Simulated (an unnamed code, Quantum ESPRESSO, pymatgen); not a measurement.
# How much do settings and programs move the PBEsol cell of TlInTe2?, part 2 of 2

A determination of TlInTe2 (Materials Letters 9 269 1990; from the Crystallography Open Database) has the symmetry I4/mcm by its coordinates and, in the standard setting, a = 8.4780 Å, c = 7.1855 Å; the temperature isn't stated. Of 1 other database entry left by a screen for date, conditions and known doubts (one for each paper, copies merged, outliers from papers on other subjects dropped), 1 agrees within 0.3 % on the edges; its volume differs by +0.3 %. The calculations give a static lattice, without the thermal and zero-point expansion that the measured cell holds, so a cell somewhat smaller than measured can be the better one. Before PBEsol is judged against this, how far do numerical settings and the program move its result?

Plane-wave DFT relaxations.

So far. Step 4 (PBEsol, cutoff 600 eV): PBEsol, cutoff 600 eV: volume error -2.4 %, against -2.4 % for PBEsol; the edges move by 0.00 % at most. Step 5 (PBEsol, k-mesh 8×8×8): PBEsol, k-mesh 8×8×8: volume error -2.4 %, against -2.4 % for PBEsol; the edges move by 0.00 % at most.

**6. PBEsol, norm-conserving**

Level of this step: DFT, PBEsol, plane waves, norm-conserving default files, scalar-relativistic, no spin, cell and ions relaxed at zero pressure, no thermal or zero-point expansion (unnamed code).

Norm-conserving potentials replace PAW as a check on the core treatment; they need a much higher cutoff.

Input file input.yaml:

```yaml
crystal:
  lattice:
    - [-4.239, 4.239, 3.59275]
    - [4.239, -4.239, 3.59275]
    - [4.239, 4.239, -3.59275]
  atoms:
    - { symbol: Tl, position: [0.25, 0.25, 0.0] }
    - { symbol: Tl, position: [0.75, 0.75, 0.0] }
    - { symbol: In, position: [0.75, 0.25, 0.5] }
    - { symbol: In, position: [0.25, 0.75, 0.5] }
    - { symbol: Te, position: [0.68, 0.18, 0.86] }
    - { symbol: Te, position: [0.18, 0.32, 0.5] }
    - { symbol: Te, position: [0.32, 0.82, 0.14] }
    - { symbol: Te, position: [0.82, 0.68, 0.5] }
kpoints:
  mp_grid: { grid: [6, 6, 6] }
scf:
  occupations: { method: fermi_dirac, width: 0.05 }
hamiltonian:
  xc: pbesol
  pseudopotentials: { kind: nc }
relax:
  f_tol: 0.01
  max_steps: 60
  cell: { stress_tol: 0.02 }
output:
  forces: true
  stress: true
```

Command:

```console
dft run input.yaml --threads 4 --pin off --max-ram 16384MiB --backend cpu --events-out ev --progress --plain --runs-dir out
```

Numbers of over 12 decimals in the logs are rounded to 6 here.

What it wrote:

```text
[...]
Crystal: 8 atoms, lattice volume = 258.234 Å³
Basis set: ecut = 1120 eV, 21951 PW (Γ), exchange–correlation on 160×160×160 points (8 copies of the dense FFT grid, shifted against one another)
Bands: 70, of which v1, the nominal top of the filled ones, is band 58 counted from 1 (57 counted from 0)
Symmetry: 16 space group operations
[...]
k-points: 30 of 216
[...]
- { symbol: Tl, position: [0.750000, 0.750000, 2.814451300324796e-19] }
    - { symbol: In, position: [0.750000, 0.25, 0.500000] }
    - { symbol: In, position: [0.25, 0.750000, 0.500000] }
    - { symbol: Te, position: [0.684761, 0.184761, 0.869522] }
    - { symbol: Te, position: [0.184761, 0.315239, 0.500000] }
    - { symbol: Te, position: [0.315239, 0.815239, 0.130478] }
    - { symbol: Te, position: [0.815239, 0.684761, 0.500000] }
[key lines of the parts left out:]
SCF converged after 6 iterations
Free energy (F): -18299.692839 eV
Fermi energy:    9.135667 eV
P = ⅓ Tr σ = -0.0018 GPa (-0.018 kbar)
```

Wall time 1.8 min (4 threads of Arm Neoverse V2, shared host); peak memory 2.7 GiB.

Conventional cell: a = 8.4028 Å (-0.89 %), c = 7.1331 Å (-0.73 %); volume 31.478 Å³ an atom.

PBEsol, norm-conserving: volume error -2.5 %, against -2.4 % for PBEsol; the edges move by 0.03 % at most.

**7. PBEsol (QE, GBRV)**

PBEsol is run once more in Quantum ESPRESSO, as an independent check.

Input file pw.in:

```
&control
  calculation = 'vc-relax'
  pseudo_dir = './'
  outdir = './tmp'
  disk_io = 'none'
  tstress = .true.
  tprnfor = .true.
  forc_conv_thr = 3.89e-04
  etot_conv_thr = 1.0e-4
  nstep = 60
/
&system
  ibrav = 0
  nat = 8
  ntyp = 3
  ecutwfc = 40
  ecutrho = 240
  occupations = 'smearing'
  smearing = 'fd'
  degauss = 0.00367
/
&electrons
  conv_thr = 4.0e-08
  mixing_beta = 0.4
  electron_maxstep = 120
/
&ions
/
&cell
  press_conv_thr = 0.15
/
ATOMIC_SPECIES
  Tl 204.380 tl_pbesol_v1.2.uspp.F.UPF
  In 114.818 in_pbesol_v1.4.uspp.F.UPF
  Te 127.600 te_pbesol_v1.uspp.F.UPF
CELL_PARAMETERS angstrom
  -4.23900000 4.23900000 3.59275000
  4.23900000 -4.23900000 3.59275000
  4.23900000 4.23900000 -3.59275000
ATOMIC_POSITIONS crystal
  Tl 0.25000000 0.25000000 0.00000000
  Tl 0.75000000 0.75000000 0.00000000
  In 0.75000000 0.25000000 0.50000000
  In 0.25000000 0.75000000 0.50000000
  Te 0.68000000 0.18000000 0.86000000
  Te 0.18000000 0.32000000 0.50000000
  Te 0.32000000 0.82000000 0.14000000
  Te 0.82000000 0.68000000 0.50000000
K_POINTS automatic
  6 6 6 0 0 0
```

Command:

```console
OMP_NUM_THREADS=1 mpirun -n 4 pw.x -nk 4 -in pw.in > pw.x.log
```

What it wrote:

```text
Program PWSCF v.7.5 starts

     This program is part of the open-source Quantum ESPRESSO suite
     for quantum simulation of materials; please cite
         "P. Giannozzi et al., J. Phys.:Condens. Matter 21 395502 (2009);
         "P. Giannozzi et al., J. Phys.:Condens. Matter 29 465901 (2017);
         "P. Giannozzi et al., J. Chem. Phys. 152 154105 (2020);
          URL
     in publications or presentations arising from this work. More details at

[...]
0.00000000  -0.00000443  -0.00000000            0.00       -0.65       -0.00
   0.00000000  -0.00000000  -0.00000389            0.00       -0.00       -0.57

     Message from routine punch:
     Nothing written, as per user request (disk_io='none')

     [... timings left out ...]
=------------------------------------------------------------------------------=
   JOB DONE.
=------------------------------------------------------------------------------=
[key lines of the parts left out:]
!    total energy              =    -661.71962666 Ry
the Fermi energy is     7.7441 ev
convergence has been achieved in  13 iterations
```

Conventional cell: a = 8.3335 Å (-1.70 %), c = 7.0969 Å (-1.23 %); volume 30.804 Å³ an atom.

PBEsol (QE, GBRV): volume error -4.6 %, against -2.4 % for PBEsol; the edges move by 0.86 % at most; the session doesn't test why, and the cutoff of that run wasn't checked.

**8. All runs together**

| run | Δa (%) | Δc (%) | c/a | ΔV (%) | largest atom shift from the start (Å) | wall time |
| --- | --- | --- | --- | --- | --- | --- |
| PBEsol | -0.86 | -0.75 | 0.8485 | -2.4 | 0.054 | 31 s |
| PBEsol, k-mesh 3×3×3 | -0.86 | -0.49 | 0.8507 | -2.2 | 0.048 | 6 s |
| PBEsol, cutoff 600 eV | -0.86 | -0.75 | 0.8485 | -2.4 | 0.054 | 38 s |
| PBEsol, k-mesh 8×8×8 | -0.86 | -0.75 | 0.8484 | -2.4 | 0.054 | 44 s |
| PBEsol, norm-conserving | -0.89 | -0.73 | 0.8489 | -2.5 | 0.057 | 1.8 min |
| PBEsol (QE, GBRV) | -1.70 | -1.23 | 0.8516 | -4.6 | 0.077 | – |

The measured c/a is 0.8475. Shifts are changes of fractional coordinates times the final cell. The unnamed code times are on 4 threads of Arm Neoverse V2, shared host.

**9. What came out**

- measured volume: 32.279 Å³ an atom
- PBEsol, base settings: 31.492 Å³ an atom (-2.4 %)
- range over the runs of the table: -4.6 to -2.2 %

In words: Among the runs of the table, settings and programs move the PBEsol volume by 2.1 points at most (PBEsol (QE, GBRV)) and single edges by 0.85 %, against a volume error of -2.4 % in the base run. A denser mesh and a higher cutoff move no edge by more than 0.01 %. Across programs and their potentials the volume differs by -2.1 points (PBEsol (QE, GBRV)); their own cutoffs and meshes weren't tested, so this compares set-ups and not programs. Thermal and zero-point motion add to the measured volume, from a few tenths of a percent in stiff or open networks to a few percent in soft salts, soft metals and crystals of the lightest elements. A static lattice lacks it, so the fair target lies below the measured volume, by an amount that wasn't calculated. The other entries differ from the reference by up to 0.3 % in volume. No run shown here has spin-orbit coupling, which can matter for elements this heavy. The series held 17 more runs that this account leaves out, of which 6 used unsound settings on purpose. Their results may lie outside the ranges given here.

[Logs are printed without paths, hosts, clocks, repeated set-up lines and the standing remarks that a program may print on its own settings, such as how far it seeks lower states.]

[Hosts, paths, dates, database ids (printed as entryN), source tags and the programs' standing remarks are cut or masked in the printed files.]

[Quantum ESPRESSO's closing line is left out.]
